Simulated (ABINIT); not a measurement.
# Li2O (Fm-3m): a self-consistent loop beyond G0W0, cycle by cycle, part 2 of 2

How far does self-consistency move the gap of Li2O (Fm-3m)?

ABINIT 10.8.3; LDA and many-body steps on it, plane waves. Known limits of the many-body steps: not at the basis limit; coarse k mesh.

So far. Step 3 (Screening, 4×4×4 mesh, 35 bands, screening to 130.6 eV): Local fields lower ε∞ by 8 %. On a Γ-centred mesh this coarse the value itself is usually too large, while a short band sum pulls it down. Step 4 (G0W0): The gap on the mesh goes from 4.84 eV to 7.26 eV, a correction of +2.42 eV.

## 5. evGW0, cycle 1

This step: evGW0 on LDA, plane waves, norm-conserving pseudopotentials.

The input, run.abi:

```
acell 3*1.0 Angstrom
rprim 
  0.000000000000 2.305000000000 2.305000000000
  2.305000000000 0.000000000000 2.305000000000
  2.305000000000 2.305000000000 0.000000000000
ntypat 2
znucl 3 8
natom 3
typat 1 1 2
xred 
  0.250000000000 0.250000000000 0.250000000000
  0.750000000000 0.750000000000 0.750000000000
  0.000000000000 0.000000000000 0.000000000000
pp_dirpath "pseudos"
pseudos "Li.upf, O.upf"
ecut 36
ngkpt 4 4 4
nshiftk 1
shiftk 0 0 0
kptopt 1
chksymbreak 0
istwfk *1
occopt 1
irdwfk 1
optdriver 4
nband 35
gwcalctyp 10
ecutsigx 36
symsigma 1
nkptgw 8
kptgw 
  0.0000000000 0.0000000000 0.0000000000
  0.2500000000 0.0000000000 0.0000000000
  0.5000000000 0.0000000000 0.0000000000
  0.2500000000 0.2500000000 0.0000000000
  0.5000000000 0.2500000000 0.0000000000
  -0.2500000000 0.2500000000 0.0000000000
  0.5000000000 0.5000000000 0.0000000000
  -0.2500000000 0.5000000000 0.2500000000
bdgw 
  1 10
  1 10
  1 10
  1 10
  1 10
  1 10
  1 10
  1 10
ecuteps 4.8
irdscr 1
ppmodel 1
indata_prefix "in"
outdata_prefix "out"
tmpdata_prefix "tmp"
```

Run with:

```
> OMP_NUM_THREADS=1 mpirun -n 4 abinit run.abi > log
```

Numbers of over 12 decimals in the logs are rounded to 6 here.

What it wrote:

```text
.Version 10.8.3 of ABINIT. v10.8.2 released Aug 2026.

 Symmetries : space group Fm -3 m (#225); Bravais cF (face-center cubic)
[... echo of the input left out ...]
== DATASET  1 ==================================================================
-   mpi_nproc: 4, omp_nthreads: 1 (-1 if OMP is not activated)

--- !DatasetInfo
iteration_state: {dtset: 1, }
dimensions: {natom: 3, nkpt: 8, mband: 35, nsppol: 1, nspinor: 1, nspden: 1, mpw: 1724, }
cutoff_energies: {ecut:  36.0, pawecutdg:  -1.0, }
electrons: {nelect:   1.20000000E+01, charge:   0.00000000E+00, occopt:   1.00000000E+00, tsmear:   1.00000000E-02, }

 SIGMA: Calculation of the GW corrections

 Based on a program developped by R.W. Godby, V. Olevano, G. Onida, and L. Reining.
 Incorporated in ABINIT by V. Olevano, G.-M. Rignanese, and M. Torrent.
.Using double precision arithmetic ; gwpc =  8

[... cell and pseudopotentials left out ...]
--------------------------------------------------------------------------------

 ==== K-mesh for the wavefunctions ====
 Number of points in the irreducible wedge :     8
[... list of points left out ...]
 Together with 48 symmetry operations and time-reversal symmetry
 yields    64 points in the full Brillouin Zone.

 ==== Q-mesh for screening function ====
 Number of points in the irreducible wedge :     8
[... list of points left out ...]
 Together with 48 symmetry operations and time-reversal symmetry
 yields    64 points in the full Brillouin Zone.

 vcoul_init : cutoff-mode = AUXILIARY_FUNCTION
 q-points for optical limit:   1
     1)      0.000010    0.000020    0.000030
 setmesh: FFT mesh size selected  =    36x   36x   36
          total number of points  =        46656

 Number of electrons calculated from density =   12.0000; Expected =   12.0000
[...]
QP_gap     :    8.891
Delta_QP_KS:    2.618
data: !SigmaeeData |
     Band     E_DFT   <VxcDFT>   E(N-1)  <Hhartree>   SigX  SigC[E(N-1)]    Z     dSigC/dE  Sig[E(N)]  DeltaE  E(N)_pert E(N)_diago
[...]
--- !SelfEnergy_ee
iteration_state: {dtset: 1, }
kpoint     : [  -0.250,    0.500,    0.250, ]
spin       : 1
KS_gap     :    8.573
QP_gap     :   11.499
Delta_QP_KS:    2.926
data: !SigmaeeData |
     Band     E_DFT   <VxcDFT>   E(N-1)  <Hhartree>   SigX  SigC[E(N-1)]    Z     dSigC/dE  Sig[E(N)]  DeltaE  E(N)_pert E(N)_diago
[...]
9    14.542   -13.685    14.542    28.227    -6.652    -4.299     0.806    -0.241   -11.483     2.203    16.744    17.276
       10    14.542   -13.685    14.542    28.227    -6.652    -4.299     0.806    -0.241   -11.483     2.203    16.744    17.276

 New Fermi energy :        1.133155E-01 Ha ,    3.083472E+00 eV
 New Exchange energy :    -6.585779E+00 Ha ,   -1.792082E+02 eV

 === QP Band Gaps ===
  >>>> For spin  1
   Minimum direct gap =   8.2228 [eV], located at k-point      :   0.0000  0.0000  0.0000
   Fundamental gap    =   7.7685 [eV], Top of valence bands at :   0.0000  0.0000  0.0000
                                       Bottom of conduction at :   0.5000  0.5000  0.0000

 writing QP data on file : out_QPS

 Convergence of QP corrections
 >>>>> For spin  1 <<<<<
.  kptgw no:  1; Maximum DeltaE = (  -8.845   0.036) for band index:  1
.  kptgw no:  2; Maximum DeltaE = (  -8.589   0.004) for band index:  1
.  kptgw no:  3; Maximum DeltaE = (  -8.557   0.029) for band index:  2
[...]
.  kptgw no:  7; Maximum DeltaE = (  -8.718   0.038) for band index:  1
.  kptgw no:  8; Maximum DeltaE = (  -8.339   0.009) for band index:  2

== END DATASET(S) ==============================================================
================================================================================

 -outvars: echo values of variables after computation  --------
           etotal      0.0000000000E+00
            nband          35
             nkpt           8
          spgroup         225
 [... the other variables as echoed above ...]

 Calculation completed.
```

Elapsed: 8.3 s, on 4 MPI ranks of Intel Xeon Platinum 8559C (Emerald Rapids), shared host; peak memory 0.65 GiB.

This step gave:

```
quasiparticle gap on the mesh                         : 7.769 eV
gap of the density functional on the mesh             : 4.840 eV
k of the valence top                                  : 0, 0, 0
k of the conduction bottom                            : 0.5, 0.5, 0
Z at the valence top                                  : 0.792
Z at the conduction bottom                            : 0.859
least direct quasiparticle gap on the computed points : 8.223 eV
```

Against G0W0 in ABINIT (4×4×4 mesh, 35 bands, screening to 130.6 eV, Godby-Needs plasmon pole), the gap moves by +0.506 eV. This first cycle still uses the starting levels; it takes the full correction, at all points of the mesh, and its linearised value is 7.263 eV.

## 6. evGW0, cycle 2

The corrected levels of the last cycle go back in.

Changes to run.abi since step 5:

```diff
@@ -51,2 +51,3 @@
 ppmodel 1
+irdqps 1
 indata_prefix "in"
```

What it wrote:

```text
.Version 10.8.3 of ABINIT. v10.8.2 released Aug 2026.

 Symmetries : space group Fm -3 m (#225); Bravais cF (face-center cubic)
[... echo of the input left out ...]
== DATASET  1 ==================================================================
-   mpi_nproc: 4, omp_nthreads: 1 (-1 if OMP is not activated)

--- !DatasetInfo
iteration_state: {dtset: 1, }
dimensions: {natom: 3, nkpt: 8, mband: 35, nsppol: 1, nspinor: 1, nspden: 1, mpw: 1724, }
cutoff_energies: {ecut:  36.0, pawecutdg:  -1.0, }
[...]
.  kptgw no:  3; Maximum DeltaE = (   0.621  -0.243) for band index:  3
[...]
.  kptgw no:  7; Maximum DeltaE = (   0.492  -0.315) for band index:  3
.  kptgw no:  8; Maximum DeltaE = (   0.152  -0.126) for band index:  3

== END DATASET(S) ==============================================================
================================================================================

 -outvars: echo values of variables after computation  --------
           etotal      0.0000000000E+00
            nband          35
             nkpt           8
          spgroup         225
 [... the other variables as echoed above ...]

 Calculation completed.
```

The job ended after 8.3 s (4 MPI ranks; peak memory 0.65 GiB; 32 s of CPU time).

This step gave:

| Quantity | Value |
| --- | --- |
| quasiparticle gap on the mesh | 7.684 eV |
| gap of the density functional on the mesh | 4.840 eV |
| k of the valence top | 0, 0, 0 |
| k of the conduction bottom | 0.5, 0.5, 0 |
| least direct quasiparticle gap on the computed points | 8.134 eV |

Against the cycle before, the gap moves by −0.085 eV.

## 7. evGW0, cycle 3

run.abi is that of step 6.

What it wrote:

```text
.Version 10.8.3 of ABINIT. v10.8.2 released Aug 2026.

 Symmetries : space group Fm -3 m (#225); Bravais cF (face-center cubic)
[... echo of the input left out ...]
== DATASET  1 ==================================================================
-   mpi_nproc: 4, omp_nthreads: 1 (-1 if OMP is not activated)

--- !DatasetInfo
iteration_state: {dtset: 1, }
dimensions: {natom: 3, nkpt: 8, mband: 35, nsppol: 1, nspinor: 1, nspden: 1, mpw: 1724, }
cutoff_energies: {ecut:  36.0, pawecutdg:  -1.0, }
[...]
.  kptgw no:  3; Maximum DeltaE = (  -0.738  -0.161) for band index:  3
[...]
.  kptgw no:  7; Maximum DeltaE = (  -0.152  -0.199) for band index:  3
.  kptgw no:  8; Maximum DeltaE = (   0.015  -0.132) for band index:  3

== END DATASET(S) ==============================================================
================================================================================

 -outvars: echo values of variables after computation  --------
           etotal      0.0000000000E+00
            nband          35
             nkpt           8
          spgroup         225
 [... the other variables as echoed above ...]

 Calculation completed.
```

Wall time 8.2 s (4 MPI ranks); peak memory 0.65 GiB.

Numbers from this step:

| Item | Value |
| --- | --- |
| quasiparticle gap on the mesh | 7.675 eV |
| gap of the density functional on the mesh | 4.840 eV |
| k of the valence top | 0, 0, 0 |
| k of the conduction bottom | 0.5, 0.5, 0 |
| least direct quasiparticle gap on the computed points | 8.127 eV |

Against the cycle before, the gap moves by −0.009 eV.

## 8. Side by side

Times are wall times on 4 MPI ranks of Intel Xeon Platinum 8559C (Emerald Rapids), shared host, good to a factor of about two. A run's time includes the screening step that it read.

```csv
run,mesh,bands,screening cutoff (eV),DFT gap (eV),gap on the mesh (eV),direct (eV),ε∞ used,time
G0W0,4×4×4,35,130.6,4.840,7.263,7.702,2.83,6.2 s
"evGW0, cycle 1",4×4×4,35,130.6,4.840,7.769,8.223,2.83,12 s
"evGW0, cycle 2",4×4×4,35,130.6,4.840,7.684,8.134,2.83,12 s
"evGW0, cycle 3",4×4×4,35,130.6,4.840,7.675,8.127,2.83,12 s
```

## 9. Outcome

| Property | Result |
| --- | --- |
| G0W0 | 7.263 eV |
| evGW0, cycle 1 | 7.769 eV |
| evGW0, cycle 2 | 7.684 eV |
| evGW0, cycle 3 | 7.675 eV |
| known limits | not at the basis limit; coarse k mesh |

Only the bands that the input lists are updated; the others, empty or deep, keep the functional's energies or take a rigid shift. evGW0 ends at 7.67 eV, +0.41 eV from G0W0, after 3 cycles that took 25 s beside the first screening; the last moved the gap by 0.009 eV. The first cycle of evGW0 takes the full correction, without the factor Z, so it overshoots the one-shot value. Bands and cutoff are finite, so the gap is not at the basis limit. The miss can reach some tenths of an eV and take either sign; the mesh is an error of its own. The 4×4×4 mesh is coarse for this cell, which bears on the long-range parts of exchange and screening.

[Paths, hosts, dates, memory and timing lines, banners, echoed tables and standing remarks are left out of the program output.]

[Logs are printed without paths, hosts, clocks, repeated set-up lines and the standing remarks that a program may print on its own settings, such as how far it seeks lower states.]

[Runs of the session that timed out or met a known fault of the program may be left out.]

[Hosts, paths, dates, database ids (printed as entryN), source tags and the programs' standing remarks are cut or masked in the printed files.]

[G0W0 gaps are taken among the corrected bands and points alone; a level outside them can change the order at an edge.]

[Where the unnamed code stands beside ABINIT at settings called matched, ABINIT's density can come from a denser mesh and the files from another edition; pairs whose starting gaps differed by over 0.03 eV were left out, so agreement reads better than it is.]
